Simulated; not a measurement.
# Magnetic state of Rb2CrBr2Cl2 from several starts

Does Rb2CrBr2Cl2 prefer parallel or opposed moments?

Method: LDA; plane-wave spin-polarised DFT, collinear, default PAW files, self-consistent single point.

Most raw output is cut from this account.

## 1. The starting structure

Symmetry: I4/mmm, No. 139, tetragonal system. Conventional cell: a = 5.082 Å, b = 5.082 Å, c = 17.163 Å, α = 90.00°, β = 90.00°, γ = 90.00°. Nearest to Rb lie 4 Cl at 3.45 Å and 5 Br at 3.61 to 3.63 Å. Cr has 4 Cl at 2.54 Å and 2 Br at 2.63 Å nearest. Br has 1 Cr at 2.63 Å and 5 Rb at 3.61 to 3.63 Å nearest. Cl has 2 Cr at 2.54 Å and 4 Rb at 3.45 Å nearest. Farther neighbours and most contacts between anions are not listed.

## 2. Run 1 (ferro +)

A self-consistent run from these starting moments shows which magnetic state they lead to.

All moments start parallel, the simplest order.

input.yaml

```yaml
crystal:
  lattice:
    - [-2.540945, 2.540945, 8.58171]
    - [2.540945, -2.540945, 8.58171]
    - [2.540945, 2.540945, -8.58171]
  atoms:
    - { symbol: Rb, position: [0.635542, 0.635542, 0.0] }
    - { symbol: Rb, position: [0.364458, 0.364458, 0.0] }
    - { symbol: Cr, position: [0.0, 0.0, 0.0], spin: 3.0 }
    - { symbol: Br, position: [0.846863, 0.846863, 0.0] }
    - { symbol: Br, position: [0.153137, 0.153137, 0.0] }
    - { symbol: Cl, position: [0.5, 0.0, 0.5] }
    - { symbol: Cl, position: [0.0, 0.5, 0.5] }
magnetization:
  spin_polarized: true
kpoints:
  mp_grid: { grid: [8, 8, 8] }
hamiltonian:
  xc: lda
scf:
  occupations: { method: fermi_dirac, width: 0.02 }
  lower_state_search: "off"
checkpoint:
  write: ground.run
  compress: false
  write_wavefunctions: false
  write_every: 100000
output:
  write_density: true
  write_potential: true
  elf: true
  volumetric_format: npy
```

The run is started by

```console
$ dft run input.yaml --threads 4 --pin off --max-ram 8192MiB --backend cpu --events-out ev --progress --plain --runs-dir out
```

Wall time 25 s (4 threads of Arm Neoverse V1, shared host); peak memory 1 GiB; 97 s of CPU time.

Site moment by atom:

```csv
atom,site moment (μB)
Rb1,0.00
Rb2,0.00
Cr3,3.48
Br4,-0.01
Br5,-0.01
Cl6,0.02
Cl7,0.02
```

The run ends ferromagnetic, with moments up to 3.48 μB.

Spin density in the ac plane of the conventional cell at fractional y = 0.000, with atoms of Rb and Cr and Br and Cl within 0.2 Å of it.

Values in e/Å³, 24 rows by 14 columns, each cell a mean:
```
2.1 1.0 0.2 0.1 0.0 0.0 0.0 0.0 0.0 0.0 0.0 0.1 0.5 1.6
0.1 0.1 0.0 0.0 0.0 0.0 0.0 0.0 0.0 0.0 0.0 0.0 0.0 0.1
0.0 0.0 0.0 0.0 0.0 0.0 0.0 0.0 0.0 0.0 0.0 0.0 0.0 0.0
0.0 0.0 0.0 0.0 0.0 0.0 0.0 0.0 0.0 0.0 0.0 0.0 0.0 0.0
0.0 0.0 0.0 0.0 0.0 0.0 0.0 0.0 0.0 0.0 0.0 0.0 0.0 0.0
0.0 0.0 0.0 0.0 0.0 0.0 0.0 0.0 0.0 0.0 0.0 0.0 0.0 0.0
0.0 0.0 0.0 0.0 0.0 0.0 0.0 0.0 0.0 0.0 0.0 0.0 0.0 0.0
0.0 0.0 0.0 0.0 0.0 0.0 0.0 0.0 0.0 0.0 0.0 0.0 0.0 0.0
0.0 0.0 0.0 0.0 0.0 0.0 0.0 0.0 0.0 0.0 0.0 0.0 0.0 0.0
0.0 0.0 0.0 0.0 0.0 0.0 0.0 0.0 0.0 0.0 0.0 0.0 0.0 0.0
0.0 0.0 0.0 0.0 0.0 0.0 0.0 0.0 0.0 0.0 0.0 0.0 0.0 0.0
0.0 0.0 0.0 0.0 0.0 0.0 0.0 0.0 0.0 0.0 0.0 0.0 0.0 0.0
0.0 0.0 0.0 0.0 0.0 0.0 0.0 0.0 0.0 0.0 0.0 0.0 0.0 0.0
0.0 0.0 0.0 0.0 0.0 0.0 0.0 0.0 0.0 0.0 0.0 0.0 0.0 0.0
0.0 0.0 0.0 0.0 0.0 0.0 0.0 0.0 0.0 0.0 0.0 0.0 0.0 0.0
0.0 0.0 0.0 0.0 0.0 0.0 0.0 0.0 0.0 0.0 0.0 0.0 0.0 0.0
0.0 0.0 0.0 0.0 0.0 0.0 0.0 0.0 0.0 0.0 0.0 0.0 0.0 0.0
0.0 0.0 0.0 0.0 0.0 0.0 0.0 0.0 0.0 0.0 0.0 0.0 0.0 0.0
0.0 0.0 0.0 0.0 0.0 0.0 0.0 0.0 0.0 0.0 0.0 0.0 0.0 0.0
0.0 0.0 0.0 0.0 0.0 0.0 0.0 0.0 0.0 0.0 0.0 0.0 0.0 0.0
0.0 0.0 0.0 0.0 0.0 0.0 0.0 0.0 0.0 0.0 0.0 0.0 0.0 0.0
0.0 0.0 0.0 0.0 0.0 0.0 0.0 0.0 0.0 0.0 0.0 0.0 0.0 0.0
0.1 0.1 0.1 0.0 0.0 0.0 0.0 0.0 0.0 0.0 0.0 0.0 0.1 0.1
3.2 1.4 0.3 0.1 0.0 0.0 0.0 0.0 0.0 0.0 0.0 0.1 0.7 2.5
```
Columns run along a (5.1 Å), rows up along c (17.2 Å), edges of the conventional cell, whose origin can differ from the input's. Atoms in or near the plane, at fractional coordinates: Rb at (0.00, 0.64), Rb at (0.00, 0.36), Cr at (0.00, 0.00), Br at (0.00, 0.85), Br at (0.00, 0.15), Cl at (0.50, 0.50), Cl at (0.50, 0.00).

Valence density in the ac plane of the conventional cell at fractional y = 0.000, with atoms of Rb and Cr and Br and Cl within 0.2 Å of it. It is the smooth field of the valence electrons, not physical close to the nuclei.

Values in e/Å³, 24 rows by 14 columns, each cell a mean:
```
 9  4  1  0  0  1  1  1  1  1  0  0  2  7
 0  0  0  0  0  0  0  0  0  0  0  0  0  0
 1  1  0  0  0  0  0  0  0  0  0  0  1  1
 0  1  1  0  0  0  0  0  0  0  0  1  1  1
 1  1  0  0  0  0  0  0  0  0  0  0  1  1
 0  0  0  0  0  0  0  0  0  0  0  0  0  0
 0  0  0  0  0  0  0  0  0  0  0  0  0  0
 1  1  0  0  0  0  0  0  0  0  0  0  1  1
 2  2  1  0  0  0  0  0  0  0  0  1  2  2
 2  1  1  0  0  0  0  0  0  0  0  0  1  2
 0  0  0  0  0  0  1  1  0  0  0  0  0  0
 0  0  0  0  0  1  1  1  2  1  0  0  0  0
 0  0  0  0  0  1  1  1  1  1  0  0  0  0
 0  0  0  0  0  0  0  0  0  0  0  0  0  0
 2  2  1  0  0  0  0  0  0  0  0  0  1  2
 2  2  1  0  0  0  0  0  0  0  0  1  2  2
 1  1  0  0  0  0  0  0  0  0  0  0  0  1
 0  0  0  0  0  0  0  0  0  0  0  0  0  0
 0  0  0  0  0  0  0  0  0  0  0  0  0  0
 1  1  1  0  0  0  0  0  0  0  0  0  1  1
 1  1  1  0  0  0  0  0  0  0  0  1  1  1
 1  1  0  0  0  0  0  0  0  0  0  0  0  1
 1  0  0  0  0  0  1  1  0  0  0  0  0  1
13  5  1  0  1  1  1  1  2  1  0  0  2 10
```
Columns run along a (5.1 Å), rows up along c (17.2 Å), edges of the conventional cell, whose origin can differ from the input's. Atoms in or near the plane, at fractional coordinates: Rb at (0.00, 0.64), Rb at (0.00, 0.36), Cr at (0.00, 0.00), Br at (0.00, 0.85), Br at (0.00, 0.15), Cl at (0.50, 0.50), Cl at (0.50, 0.00).

ELF in the ac plane of the conventional cell at fractional y = 0.000, with atoms of Rb and Cr and Br and Cl within 0.2 Å of it. It is the smooth field of the valence electrons, not physical close to the nuclei.

Values, 24 rows by 14 columns, each cell a mean:
```
0.68 0.52 0.21 0.23 0.64 0.82 0.75 0.70 0.81 0.76 0.41 0.15 0.37 0.64
0.35 0.32 0.23 0.14 0.23 0.49 0.68 0.71 0.59 0.35 0.15 0.18 0.29 0.34
0.69 0.77 0.73 0.50 0.20 0.07 0.10 0.12 0.08 0.11 0.35 0.64 0.78 0.72
0.08 0.48 0.86 0.80 0.55 0.18 0.02 0.01 0.08 0.37 0.71 0.86 0.74 0.18
0.63 0.79 0.83 0.74 0.52 0.19 0.02 0.01 0.08 0.37 0.66 0.80 0.83 0.69
0.53 0.50 0.44 0.32 0.17 0.05 0.01 0.00 0.02 0.10 0.25 0.39 0.48 0.52
0.22 0.18 0.10 0.04 0.01 0.00 0.00 0.00 0.00 0.01 0.02 0.07 0.15 0.20
0.79 0.78 0.66 0.35 0.06 0.01 0.01 0.01 0.01 0.02 0.18 0.53 0.75 0.79
0.28 0.71 0.85 0.62 0.14 0.01 0.01 0.01 0.01 0.04 0.38 0.79 0.83 0.47
0.74 0.81 0.71 0.33 0.07 0.12 0.21 0.23 0.17 0.07 0.17 0.56 0.80 0.77
0.42 0.31 0.14 0.15 0.44 0.69 0.79 0.80 0.76 0.58 0.26 0.10 0.23 0.39
0.01 0.02 0.14 0.54 0.81 0.86 0.70 0.57 0.81 0.86 0.70 0.31 0.05 0.01
0.04 0.03 0.11 0.46 0.78 0.86 0.77 0.71 0.84 0.84 0.64 0.24 0.04 0.03
0.60 0.48 0.25 0.12 0.30 0.56 0.70 0.72 0.64 0.43 0.16 0.15 0.38 0.56
0.59 0.79 0.79 0.44 0.08 0.05 0.11 0.12 0.08 0.04 0.23 0.67 0.83 0.68
0.40 0.75 0.85 0.60 0.14 0.01 0.01 0.01 0.01 0.04 0.37 0.78 0.84 0.55
0.74 0.68 0.52 0.23 0.04 0.01 0.01 0.01 0.01 0.01 0.12 0.40 0.62 0.72
0.15 0.13 0.09 0.04 0.02 0.01 0.00 0.00 0.00 0.01 0.03 0.06 0.11 0.15
0.68 0.65 0.58 0.45 0.26 0.07 0.01 0.01 0.03 0.16 0.37 0.53 0.62 0.67
0.45 0.71 0.86 0.78 0.57 0.21 0.03 0.01 0.09 0.41 0.70 0.83 0.82 0.55
0.15 0.53 0.85 0.77 0.49 0.15 0.02 0.01 0.06 0.31 0.67 0.84 0.75 0.26
0.74 0.74 0.63 0.38 0.14 0.11 0.20 0.23 0.15 0.10 0.25 0.53 0.71 0.74
0.29 0.25 0.17 0.14 0.34 0.62 0.78 0.80 0.71 0.48 0.20 0.14 0.22 0.28
0.81 0.63 0.24 0.25 0.68 0.82 0.68 0.57 0.78 0.79 0.45 0.16 0.45 0.76
```
Columns run along a (5.1 Å), rows up along c (17.2 Å), edges of the conventional cell, whose origin can differ from the input's. Atoms in or near the plane, at fractional coordinates: Rb at (0.00, 0.64), Rb at (0.00, 0.36), Cr at (0.00, 0.00), Br at (0.00, 0.85), Br at (0.00, 0.15), Cl at (0.50, 0.50), Cl at (0.50, 0.00).

## 3. Order 2, typed as antiferro q=(0,0,1/2) +−

Wavevectors q are in fractions of the reciprocal vectors of the first cell as typed.

Now an order with opposed moments, at the same cutoff and smearing.

The cell is doubled to 14 atoms to hold this order.

input.yaml, the sections that differ from step 2:

```yaml
crystal:
  lattice:
    - [-2.540945, 2.540945, 8.58171]
    - [2.540945, -2.540945, 8.58171]
    - [5.08189, 5.08189, -17.16342]
  atoms:
    - { symbol: Rb, position: [0.635542, 0.635542, 0.0] }
    - { symbol: Rb, position: [0.635542, 0.635542, 0.5] }
    - { symbol: Rb, position: [0.364458, 0.364458, 0.0] }
    - { symbol: Rb, position: [0.364458, 0.364458, 0.5] }
    - { symbol: Cr, position: [0.0, 0.0, 0.0], spin: 3.0 }
    - { symbol: Cr, position: [0.0, 0.0, 0.5], spin: -3.0 }
    - { symbol: Br, position: [0.846863, 0.846863, 0.0] }
    - { symbol: Br, position: [0.846863, 0.846863, 0.5] }
    - { symbol: Br, position: [0.153137, 0.153137, 0.0] }
    - { symbol: Br, position: [0.153137, 0.153137, 0.5] }
    - { symbol: Cl, position: [0.5, 0.0, 0.25] }
    - { symbol: Cl, position: [0.5, 0.0, 0.75] }
    - { symbol: Cl, position: [0.0, 0.5, 0.25] }
    - { symbol: Cl, position: [0.0, 0.5, 0.75] }
kpoints:
  mp_grid: { grid: [8, 8, 4] }
# magnetization, hamiltonian, scf, checkpoint: as in step 2
# output: removed
```

Run time: 54 s. Hardware: 4 threads; peak memory 2.5 GiB.

Site moment by atom:

```csv
atom,site moment (μB)
Rb1,0.00
Rb2,0.00
Rb3,0.00
Rb4,0.00
Cr5,3.36
Cr6,-3.36
Br7,-0.01
Br8,0.01
Br9,-0.01
Br10,0.01
Cl11,0.00
Cl12,0.00
Cl13,0.00
Cl14,0.00
```

The run ends antiferromagnetic, with moments up to 3.36 μB, 36.4 meV an atom above the first run in free energy.

## 4. Start 3: antiferro q=(0,1/2,0) +−

The density is converged from the given moments; the state reached depends on that start.

The cell is doubled to 14 atoms to hold this order.

This run holds the same structure in another cell (b 9.304 → 18.607 Å, c 18.607 → 9.304 Å).

input.yaml, the sections that differ from step 3:

```yaml
crystal:
  lattice:
    - [-2.540945, 2.540945, 8.58171]
    - [5.08189, -5.08189, 17.16342]
    - [2.540945, 2.540945, -8.58171]
  atoms:
    - { symbol: Rb, position: [0.635542, 0.317771, 0.0] }
    - { symbol: Rb, position: [0.635542, 0.817771, 0.0] }
    - { symbol: Rb, position: [0.364458, 0.182229, 0.0] }
    - { symbol: Rb, position: [0.364458, 0.682229, 0.0] }
    - { symbol: Cr, position: [0.0, 0.0, 0.0], spin: 3.0 }
    - { symbol: Cr, position: [0.0, 0.5, 0.0], spin: -3.0 }
    - { symbol: Br, position: [0.846863, 0.4234315, 0.0] }
    - { symbol: Br, position: [0.846863, 0.9234315, 0.0] }
    - { symbol: Br, position: [0.153137, 0.0765685, 0.0] }
    - { symbol: Br, position: [0.153137, 0.5765685, 0.0] }
    - { symbol: Cl, position: [0.5, 0.0, 0.5] }
    - { symbol: Cl, position: [0.5, 0.5, 0.5] }
    - { symbol: Cl, position: [0.0, 0.25, 0.5] }
    - { symbol: Cl, position: [0.0, 0.75, 0.5] }
kpoints:
  mp_grid: { grid: [8, 4, 8] }
# magnetization, hamiltonian, scf, checkpoint: as in step 3
```

It took 61 s on 4 threads; peak memory 3.1 GiB; 4 min of CPU time.

Site moment by atom:

```csv
atom,site moment (μB)
Rb1,0.00
Rb2,0.00
Rb3,0.00
Rb4,0.00
Cr5,3.42
Cr6,-3.42
Br7,0.01
Br8,-0.01
Br9,-0.01
Br10,0.01
Cl11,0.02
Cl12,-0.02
Cl13,0.00
Cl14,0.00
```

The run ends antiferromagnetic, with moments up to 3.42 μB, 18.8 meV an atom above the first run in free energy.

## 5. Ranking

Lowest of the starts tried; no proof of the ground state. Ranking, by row:

```csv
typed order,final state,order kept,energy over the lowest (meV an atom),energy (meV a magnetic atom),largest moment (μB),net moment (μB a cell),atoms
ferro +,ferromagnetic,yes,0,0,3.48,4,7
"antiferro q=(0,1/2,0) +-",antiferromagnetic,yes,18.8,131.6,3.416,0,14
"antiferro q=(0,0,1/2) +-",antiferromagnetic,yes,36.37,254.6,3.355,0,14
```

## 6. Check by the couplings

Couplings from a run on the lowest state (constrained moments), the nearest shells, then any above a tenth of the largest J:

```csv
pair,distance (Å),mean J (meV),range within the shell (meV)
Cr–Cr,5.08,16.9,0
Cr–Cr,7.19,-0.108,0
Cr–Cr,9.30,0.105,0
Cr–Cr,10.16,-0.530,0
```

With E = −Σ J e·e over ordered pairs, summed pair by pair out to 11.36 Å, the orders cost (meV a magnetic atom):

```csv
typed order,self-consistent,from the couplings
ferro +,0.0,0.0
"antiferro q=(0,1/2,0) +-",131.6,67.9
"antiferro q=(0,0,1/2) +-",254.6,136.7
```

## 7. What came out

- lowest state found: ferromagnetic (typed ferro +)
- largest site moment in that state: 3.48 μB
- net moment a cell in that state: 4 μB
- next state: antiferromagnetic, 132 meV a magnetic atom higher

Of the runs that finished, the ferromagnetic state from the start «ferro +» lies lowest, with moments up to 3.48 μB, 132 meV a magnetic atom below the next, an antiferromagnetic state. The moments on Cr change by no more than 4 % between the orders, so they keep their size. The couplings rank the orders as the self-consistent runs do; the largest miss is 118 meV, on an order at 255 meV.

What this leaves open: Only free energies at a smearing of 0.02 eV are compared; with states at the Fermi level the differences shift at zero width. Only 3 distinct end states were reached, which is no proof of the ground state: further patterns and wavevectors are not in the ranking. The cell is a computed entry of a database, at its computed volume; whether it is the phase that this substance takes at low temperature was not checked, so the results belong to this structure alone. The program's own search for lower states was off in the run that this rests on. This state has no gap, for one spin at least. Whether the real crystal is a metal was not checked: correlation or a distortion that this level or cell lacks can open a gap in such compounds.

[Logs and program files are shortened in this print: banners, set-up blocks, solver, clock and traceback lines can be left out without a mark of their own.]

[Logs are printed without paths, hosts, clocks, repeated set-up lines and the standing remarks that a program may print on its own settings, such as how far it seeks lower states.]

[Hosts, paths, dates, database ids (printed as entryN), source tags and the programs' standing remarks are cut or masked in the printed files.]

[Where a cell is said to come from a database of computed structures, the database is the Materials Project.]
